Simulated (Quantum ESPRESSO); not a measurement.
# Bands by layer and vacuum level of monolayer H-MoS2, part 7 of 11

Aim: the bands that angle-resolved photoemission would see on monolayer H-MoS2, and the vacuum level.

What experiments report for this system:
- Band energy, valence band maximum at K above that at Gamma: 0.16 eV (scanning tunnelling spectroscopy; monolayer grown on HOPG; 77 K; Difference of STS thresholds assigned to K and Gamma; monolayer on graphite). “Determination of band alignment in the single-layer MoS2/WSe2 heterojunction”, 2015, pmc:4518320.
- Spin–orbit splitting, valence band splitting at K: 144 meV (ARPES, EDC fit, hv=31 eV; MBE-grown epitaxial monolayer islands on graphene/Ir(111); 20 K; From a fit to the energy distribution curve at K; supported on graphene/Ir(111)). “Narrow photoluminescence peak of epitaxial MoS2 on graphene/Ir(111)”, 2018, arxiv:1809.01886.
- Spin–orbit splitting, valence band splitting at K: 149 meV (nano-ARPES; CVD-grown monolayer transferred onto Au film, annealed in UHV; monolayer transferred onto Au film, substrate interaction renormalizes the bands; not freestanding). “Spectral functions of CVD grown MoS2 monolayers after chemical transfer onto Au surface”, 2020, arxiv:2008.02548.

Quantum ESPRESSO 7.5; DFT, PBE, plane waves, ultrasoft GBRV pseudopotentials, scalar-relativistic (the session's first sound run).

So far. Step 2 (The crystal that the slab is cut from: self-consistent …): At this level the gap is 0.89 eV on the k-mesh of the self-consistent run, which can miss the band edges.

## 8. Bands by layer (continued)

Peaks of A(k,E) at the labelled points: for each region the eleven nearest the zero at most, each over 6 % of that point's highest, and the highest may be left out; weight and spread sum the levels within three half widths or 0.3 eV, so near peaks share levels. Peaks of the spectral function, the first 40 of 81 rows:

```
point  weight on  E (eV)  A (1/eV)  weight near the peak  rms spread of levels (eV)
    K      total   -5.44      3.26                     1                          0
    K      total    -4.6     3.379                     1                          0
    K      total   -4.08     3.452                     1                          0
    K      total   -3.54     3.391                     1                          0
    K      total   -2.88     3.358                     1                          0
    K      total   -2.16     3.288                     1                          0
    K      total       0     3.215                     1                          0
    K      total    1.72      3.23                     1                          0
    K      total    3.08     3.319                     1                          0
    K      total     3.6      3.31                     1                          0
    K        top   -5.44       0.8                 0.244                          0
    K        top    -4.6     1.069                 0.319                          0
    K        top   -4.08     0.981                 0.283                          0
    K        top   -3.54     0.915                 0.266                          0
    K        top   -2.88     1.294                 0.391                          0
    K        top   -2.16     0.988                   0.3                          0
    K        top       0     0.364                 0.112                          0
    K        top    1.72     0.187                 0.055                          0
    K        top    3.08     0.953                 0.294                          0
    K        top     3.6     0.487                 0.142                          0
    K     middle   -5.44     0.962                 0.297                          0
    K     middle    -4.6      0.53                 0.149                          0
    K     middle   -4.08     0.885                 0.255                          0
    K     middle   -3.54     1.331                 0.407                          0
    K     middle   -2.88     0.258                 0.062                          0
    K     middle   -2.16     0.946                  0.29                          0
    K     middle       0     2.311                 0.722                          0
    K     middle    1.72     2.391                 0.744                          0
    K     middle    3.08     1.284                 0.376                          0
    K     middle     3.6     1.976                 0.605                          0
    Γ      total   -5.64     3.199                     1                          0
    Γ      total    -2.6     6.479                     2                          0
    Γ      total   -1.78     3.879                     3                      0.147
    Γ      total   -1.48     6.732                     2                          0
    Γ      total   -0.02     3.252                     1                          0
    Γ      total    2.82     7.243                     4                      0.125
    Γ      total    3.06     7.253                     4                      0.125
    Γ        top   -5.64     0.693                 0.217                          0
    Γ        top    -2.6     0.816                 0.247                          0
    Γ        top    -1.8     1.108                 0.308                          0
```

States with weight above 0.08 nearest the zero at K of the zone, within the window kept, -5.8 to 4.2 eV (levels that the program groups as degenerate share a row):

```
E (eV)  weight, total  weight, top  weight, middle
 -5.43           1.00         0.24            0.30
 -4.60           1.00         0.32            0.15
 -4.08           1.00         0.28            0.26
 -3.55           1.00         0.27            0.41
 -2.88           1.00         0.39            0.06
 -2.16           1.00         0.30            0.29
  0.00           1.00         0.11            0.72
  1.72           1.00         0.06            0.74
  3.08           1.00         0.29            0.38
  3.60           1.00         0.14            0.60
```

States with weight above 0.08 nearest the zero at Γ of the zone, within the window kept, -5.8 to 4.2 eV (levels that the program groups as degenerate share a row):

```
E (eV)  weight, total  weight, top  weight, middle
 -5.64           1.00         0.22            0.51
 -2.60           2.00         0.25            1.23
 -1.79           1.00         0.31            0.20
 -1.48           2.00         0.39            0.81
 -0.02           1.00         0.22            0.36
  2.81           2.00         0.57            0.59
  3.06           2.00         0.67            0.51
```

States with weight above 0.08 nearest the zero at M of the zone, within the window kept, -5.8 to 4.2 eV (levels that the program groups as degenerate share a row):

```
E (eV)  weight, total  weight, top  weight, middle
 -5.79           1.00         0.28            0.25
 -4.81           1.00         0.34            0.15
 -4.08           1.00         0.24            0.44
 -3.16           1.00         0.21            0.36
 -1.88           1.00         0.33            0.23
 -0.94           1.00         0.33            0.16
 -0.62           1.00         0.18            0.50
  2.30           1.00         0.05            0.85
  2.81           1.00         0.10            0.69
  3.90           1.00         0.21            0.40
```

## 9. With spin–orbit coupling: self-consistent run

This step: DFT, PBE, plane waves, norm-conserving PseudoDojo pseudopotentials, with spin-orbit coupling (Quantum ESPRESSO 7.5).

Spin–orbit coupling splits and shifts levels of heavy atoms, so the bands are solved again with spinors.

The input, scf.in:

```
&control
  calculation = 'scf'
  prefix = 'pes'
  outdir = './tmp'
  pseudo_dir = './pp'
  tprnfor = .true.
/
&system
  ibrav = 0
  nat = 3
  ntyp = 2
  ecutwfc = 80.0
  ecutrho = 320.0
  occupations = 'smearing'
  nbnd = 42
  smearing = 'fd'
  degauss = 0.00147
  noncolin = .true.
  lspinorb = .true.
/
&electrons
  conv_thr = 3e-09
  mixing_beta = 0.3
  electron_maxstep = 120
  mixing_mode = 'local-TF'
/
ATOMIC_SPECIES
S 32.0600 S.upf
Mo 95.9500 Mo.upf
CELL_PARAMETERS angstrom
 3.168999940 0.000000000 0.000000000
 -1.584499970 2.744433170 0.000000000
 0.000000000 0.000000000 18.130295470
ATOMIC_POSITIONS crystal
S 0.666666670 0.333333330 0.586144250
Mo 0.333333330 0.666666670 0.500000000
S 0.666666670 0.333333330 0.413855750
K_POINTS automatic
12 12 1 0 0 0
```

Started as:

```
$ OMP_NUM_THREADS=1 mpirun -n 8 pw.x -nk 8 -in scf.in > scf.out
```

Output:

```text
[banner, memory and clock lines left out]
Program PWSCF v.7.5 starts

          URL

     Message from routine setup:
     using ibrav=0 with symmetry is DISCOURAGED, use correct ibrav instead

     G-vector sticks info

     bravais-lattice index     =            0
     lattice parameter (alat)  =       5.9885  a.u.
     unit-cell volume          =    1064.0851 (a.u.)^3
     number of atoms/cell      =            3
     number of atomic types    =            2
     number of electrons       =        26.00
     number of Kohn-Sham states=           42
     kinetic-energy cutoff     =      80.0000  Ry
     charge density cutoff     =     320.0000  Ry
     scf convergence threshold =      3.0E-09
     mixing beta               =       0.3000
     number of iterations used =            8  local-TF  mixing
     Exchange-correlation= PBE
                           (   1   4   3   4   0   0   0)
     Non magnetic calculation with spin-orbit

     celldm(1)=   5.988542  celldm(2)=   0.000000  celldm(3)=   0.000000
     celldm(4)=   0.000000  celldm(5)=   0.000000  celldm(6)=   0.000000

     crystal axes: (cart. coord. in units of alat)
               a(1) = (   1.000000   0.000000   0.000000 )
               a(2) = (  -0.500000   0.866025   0.000000 )
               a(3) = (   0.000000   0.000000   5.721141 )

     reciprocal axes: (cart. coord. in units 2 pi/alat)
               b(1) = (  1.000000  0.577351 -0.000000 )
               b(2) = (  0.000000  1.154701  0.000000 )
               b(3) = (  0.000000 -0.000000  0.174790 )

     PseudoPot. # 1 for S  read from file:
     ./pp/S.upf
     Pseudo is Norm-conserving + core correction, Zval =  6.0
     Generated using ONCVPSP code by D. R. Hamann
     Using radial grid of 1146 points, 10 beta functions with:
                l(1) =   0
                l(2) =   0
                l(3) =   1
                l(4) =   1
                l(5) =   1
                l(6) =   1
                l(7) =   2
                l(8) =   2
                l(9) =   2
               l(10) =   2

     PseudoPot. # 2 for Mo read from file:
     ./pp/Mo.upf
     Pseudo is Norm-conserving + core correction, Zval = 14.0
     Generated using ONCVPSP code by D. R. Hamann
     Using radial grid of 1640 points, 10 beta functions with:
                l(1) =   0
                l(2) =   0
                l(3) =   1
                l(4) =   1
                l(5) =   1
                l(6) =   1
                l(7) =   2
                l(8) =   2
                l(9) =   2
               l(10) =   2

     atomic species   valence    mass     pseudopotential
     S                 6.00    32.06000     S ( 1.00)
     Mo               14.00    95.95000     Mo( 1.00)

     12 Sym. Ops. (no inversion) found

   Cartesian axes

     site n.     atom                  positions (alat units)
         1        S      tau(   1) = (   0.5000000   0.2886750   3.3534139  )
         2        Mo     tau(   2) = (  -0.0000000   0.5773500   2.8605705  )
         3        S      tau(   3) = (   0.5000000   0.2886750   2.3677271  )

     number of k points=    19  Fermi-Dirac smearing, width (Ry)=  0.0015
                       cart. coord. in units 2pi/alat
        k(    1) = (   0.0000000   0.0000000   0.0000000), wk =   0.0069444
        k(    2) = (   0.0000000   0.0962251   0.0000000), wk =   0.0416667
        k(    3) = (   0.0000000   0.1924502   0.0000000), wk =   0.0416667
        k(    4) = (   0.0000000   0.2886753   0.0000000), wk =   0.0416667
        k(    5) = (   0.0000000   0.3849004   0.0000000), wk =   0.0416667
        k(    6) = (   0.0000000   0.4811254   0.0000000), wk =   0.0416667
        k(    7) = (   0.0000000  -0.5773505   0.0000000), wk =   0.0208333
        k(    8) = (   0.0833333   0.1443376   0.0000000), wk =   0.0416667
        k(    9) = (   0.0833333   0.2405627   0.0000000), wk =   0.0833333
        k(   10) = (   0.0833333   0.3367878   0.0000000), wk =   0.0833333
        k(   11) = (   0.0833333   0.4330129   0.0000000), wk =   0.0833333
        k(   12) = (   0.0833333   0.5292380   0.0000000), wk =   0.0833333
        k(   13) = (   0.1666667   0.2886753   0.0000000), wk =   0.0416667
        k(   14) = (   0.1666667   0.3849004   0.0000000), wk =   0.0833333
        k(   15) = (   0.1666667   0.4811254   0.0000000), wk =   0.0833333
        k(   16) = (   0.1666667   0.5773505   0.0000000), wk =   0.0416667
        k(   17) = (   0.2500000   0.4330129   0.0000000), wk =   0.0416667
        k(   18) = (   0.2500000   0.5292380   0.0000000), wk =   0.0833333
        k(   19) = (   0.3333333   0.5773505   0.0000000), wk =   0.0138889

     Dense  grid:   102711 G-vectors     FFT dimensions: (  36,  36, 200)

     Initial potential from superposition of free atoms

     starting charge      25.9985, renormalised to      26.0000

     negative rho (up, down):  2.269E-05 0.000E+00
     Starting wfcs are   36 randomized atomic wfcs +    6 random wfcs

     per-process dynamical memory:   180.7 Mb

     Self-consistent Calculation

     iteration #  1     ecut=    80.00 Ry     beta= 0.30
     Davidson diagonalization with overlap
     ethr =  1.00E-02,  avg # of iterations =  6.9

     total energy              =    -184.91466002 Ry
     estimated scf accuracy    <       0.44585053 Ry

     iteration #  2     ecut=    80.00 Ry     beta= 0.30
     Davidson diagonalization with overlap
     ethr =  1.71E-03,  avg # of iterations =  1.3

     total energy              =    -184.86299786 Ry
     estimated scf accuracy    <       0.17592832 Ry

     iteration #  3     ecut=    80.00 Ry     beta= 0.30
     Davidson diagonalization with overlap
     ethr =  6.77E-04,  avg # of iterations =  3.3

     total energy              =    -184.88758476 Ry
     estimated scf accuracy    <       0.02108053 Ry

     iteration #  4     ecut=    80.00 Ry     beta= 0.30
     Davidson diagonalization with overlap
     ethr =  8.11E-05,  avg # of iterations =  6.5

     total energy              =    -184.88396407 Ry
     estimated scf accuracy    <       0.02440055 Ry

     iteration #  5     ecut=    80.00 Ry     beta= 0.30
     Davidson diagonalization with overlap
     ethr =  8.11E-05,  avg # of iterations =  2.0

     total energy              =    -184.88819053 Ry
     estimated scf accuracy    <       0.00140135 Ry

     iteration #  6     ecut=    80.00 Ry     beta= 0.30
     Davidson diagonalization with overlap
     ethr =  5.39E-06,  avg # of iterations =  6.6

     total energy              =    -184.88782231 Ry
     estimated scf accuracy    <       0.00109209 Ry

     iteration #  7     ecut=    80.00 Ry     beta= 0.30
     Davidson diagonalization with overlap
     ethr =  4.20E-06,  avg # of iterations =  4.6

     total energy              =    -184.88806346 Ry
     estimated scf accuracy    <       0.00028462 Ry

     iteration #  8     ecut=    80.00 Ry     beta= 0.30
     Davidson diagonalization with overlap
     ethr =  1.09E-06,  avg # of iterations =  4.9

     negative rho (up, down):  8.641E-05 0.000E+00

     total energy              =    -184.88778332 Ry
     estimated scf accuracy    <       0.00091960 Ry

     iteration #  9     ecut=    80.00 Ry     beta= 0.30
     Davidson diagonalization with overlap
     ethr =  1.09E-06,  avg # of iterations =  3.9

     negative rho (up, down):  3.590E-04 0.000E+00

     total energy              =    -184.88801347 Ry
     estimated scf accuracy    <       0.00005696 Ry

     iteration # 10     ecut=    80.00 Ry     beta= 0.30
     Davidson diagonalization with overlap
     ethr =  2.19E-07,  avg # of iterations =  5.6

     negative rho (up, down):  3.386E-04 0.000E+00

     total energy              =    -184.88800936 Ry
     estimated scf accuracy    <       0.00003687 Ry

     iteration # 11     ecut=    80.00 Ry     beta= 0.30
     Davidson diagonalization with overlap
     ethr =  1.42E-07,  avg # of iterations =  3.1

     negative rho (up, down):  5.207E-05 0.000E+00

     total energy              =    -184.88801247 Ry
     estimated scf accuracy    <       0.00000371 Ry

     iteration # 12     ecut=    80.00 Ry     beta= 0.30
     Davidson diagonalization with overlap
     ethr =  1.43E-08,  avg # of iterations =  6.6

     negative rho (up, down):  1.066E-05 0.000E+00

     total energy              =    -184.88801361 Ry
     estimated scf accuracy    <       0.00000019 Ry

     iteration # 13     ecut=    80.00 Ry     beta= 0.30
     Davidson diagonalization with overlap
     ethr =  7.19E-10,  avg # of iterations =  4.2

     negative rho (up, down):  5.218E-06 0.000E+00

     total energy              =    -184.88801373 Ry
     estimated scf accuracy    <       0.00000005 Ry

     iteration # 14     ecut=    80.00 Ry     beta= 0.30
     Davidson diagonalization with overlap
     ethr =  1.91E-10,  avg # of iterations =  1.7

     negative rho (up, down):  2.261E-08 0.000E+00

     total energy              =    -184.88801376 Ry
     estimated scf accuracy    <       0.00000003 Ry

     iteration # 15     ecut=    80.00 Ry     beta= 0.30
     Davidson diagonalization with overlap
     ethr =  1.10E-10,  avg # of iterations =  3.4

     End of self-consistent calculation

          k = 0.0000 0.0000 0.0000 ( 12967 PWs)   bands (ev):

   -61.2343 -61.2343 -36.9640 -36.9640 -34.5383 -34.5383 -34.3780 -34.3780
   -14.5381 -14.5381 -13.2219 -13.2219  -6.0539  -6.0539  -3.0496  -3.0496
    -2.9845  -2.9845  -2.2032  -2.2032  -1.9390  -1.9390  -1.8542  -1.8542
    -0.4283  -0.4283   2.3534   2.3534   2.4330   2.4330   2.6494   2.6494
     2.6502   2.6502   4.9854   4.9854   5.2591   5.2591   5.8464   5.8464
     6.3310   6.3310

          k = 0.0000 0.0962 0.0000 ( 12929 PWs)   bands (ev):

   -61.2316 -61.2316 -36.9710 -36.9710 -34.5414 -34.5414 -34.3954 -34.3954
   -14.4339 -14.4339 -13.1792 -13.1792  -5.9352  -5.9352  -3.2504  -3.2504
    -2.9069  -2.9069  -2.6860  -2.6860  -2.0627  -2.0627  -1.5721  -1.5721
    -0.4777  -0.4777   2.2508   2.2508   2.3630   2.3630   2.5222   2.5222
     2.5937   2.5937   5.1629   5.1629   5.3953   5.3953   6.1898   6.1898
     6.5953   6.5953

          k = 0.0000 0.1925 0.0000 ( 12897 PWs)   bands (ev):

   -61.2244 -61.2244 -36.9909 -36.9909 -34.5538 -34.5538 -34.4381 -34.4381
   -14.1376 -14.1376 -13.0577 -13.0577  -5.6376  -5.6376  -3.7761  -3.7761
    -3.3398  -3.3398  -2.6048  -2.6048  -2.4496  -2.4496  -1.4859  -1.4859
    -0.7067  -0.7067   1.9067   1.9067   2.2034   2.2034   2.2636   2.2636
     2.9963   2.9963   5.5815   5.5815   5.7907   5.7908   6.6924   6.6924
     7.5688   7.5688

          k = 0.0000 0.2887 0.0000 ( 12885 PWs)   bands (ev):

   -61.2144 -61.2144 -37.0193 -37.0193 -34.5863 -34.5863 -34.4781 -34.4781
[...]
8.1979   8.1979

          k = 0.0000 0.3849 0.0000 ( 12871 PWs)   bands (ev):

[...]
8.0471   8.0471

          k = 0.0000 0.4811 0.0000 ( 12818 PWs)   bands (ev):

[...]
8.3674   8.3674

          k = 0.0000-0.5774 0.0000 ( 12806 PWs)   bands (ev):

[...]
8.5770   8.5770

          k = 0.0833 0.1443 0.0000 ( 12917 PWs)   bands (ev):

[...]
7.2876   7.2913

          k = 0.0833 0.2406 0.0000 ( 12903 PWs)   bands (ev):

[...]
8.3267   8.3828

          k = 0.0833 0.3368 0.0000 ( 12894 PWs)   bands (ev):

[...]
8.1204   8.1276

          k = 0.0833 0.4330 0.0000 ( 12856 PWs)   bands (ev):

[...]
8.3743   8.3809

          k = 0.0833 0.5292 0.0000 ( 12814 PWs)   bands (ev):

[...]
8.6237   8.6269

          k = 0.1667 0.2887 0.0000 ( 12879 PWs)   bands (ev):

[...]
8.5480   8.5614

          k = 0.1667 0.3849 0.0000 ( 12867 PWs)   bands (ev):

[...]
8.5168   8.5190

          k = 0.1667 0.4811 0.0000 ( 12834 PWs)   bands (ev):

[...]
9.1020   9.1871

          k = 0.1667 0.5774 0.0000 ( 12812 PWs)   bands (ev):

[...]
9.0224   9.0549

          k = 0.2500 0.4330 0.0000 ( 12821 PWs)   bands (ev):

[...]
8.9088   8.9376

          k = 0.2500 0.5292 0.0000 ( 12813 PWs)   bands (ev):

[...]
-4.2440  -4.2350  -3.6498  -3.6056  -3.4725  -3.4329  -2.3849  -2.3795
    -0.6717  -0.5445   1.5368   1.5579   2.7439   2.7500   2.8811   3.0014
     4.3473   4.4176   6.6076   6.6601   7.7726   7.8410   8.8851   8.8916
     9.4946   9.5150

          k = 0.3333 0.5774 0.0000 ( 12822 PWs)   bands (ev):

   -61.1895 -61.1895 -37.1025 -37.0781 -34.6955 -34.6453 -34.5807 -34.5648
   -12.3905 -12.3268 -12.3027 -12.2988  -5.8579  -5.8511  -5.0385  -5.0030
    -4.5304  -4.4715  -3.9726  -3.9549  -3.3192  -3.2691  -2.5855  -2.5620
    -0.4883  -0.3410   1.3041   1.3070   2.6430   2.6751   3.1174   3.2591
     4.4981   4.5815   6.7877   6.9075   7.1971   7.2003   9.1819   9.1900
    10.0285  10.0568

     the Fermi energy is     0.1753 ev

!    total energy              =    -184.88801377 Ry
     estimated scf accuracy    <          3.5E-10 Ry
     smearing contrib. (-TS)   =      -0.00000000 Ry
     internal energy E=F+TS    =    -184.88801377 Ry

     The total energy is F=E-TS. E is the sum of the following terms:
     one-electron contribution =    -971.89404271 Ry
     hartree contribution      =     486.84887062 Ry
     xc contribution           =     -33.36540113 Ry
     ewald contribution        =     333.52255945 Ry

     convergence has been achieved in  15 iterations

     Forces acting on atoms (cartesian axes, Ry/au):

     atom    1 type  1   force =     0.00000000    0.00000000    0.00513245
     atom    2 type  2   force =     0.00000000    0.00000000    0.00000000
     atom    3 type  1   force =     0.00000000    0.00000000   -0.00513245

     Total force =     0.007258     Total SCF correction =     0.000040

     XML data file, charge density, pseudopotentials, collected wavefunctions

                                        0.00s GPU  (     209 calls)
```

Elapsed: 2 min, on 8 MPI ranks of Arm Neoverse V1, shared host.

Numbers from this step:

```yaml
free_energy: -2515.5296 eV
fermi_energy: 0.1753 eV
gap_on_the_k_mesh: 1.645 eV
```

[end of part 7 of 11]

[Logs are printed without paths, hosts, clocks, repeated set-up lines and the standing remarks that a program may print on its own settings, such as how far it seeks lower states.]

[Hosts, paths, dates, database ids (printed as entryN), source tags and the programs' standing remarks are cut or masked in the printed files.]

[Maps of the electrostatic potential energy from the unnamed code leave out the sawtooth potential of an applied field or a dipole correction, so their vacuum need not be flat; work functions include it.]
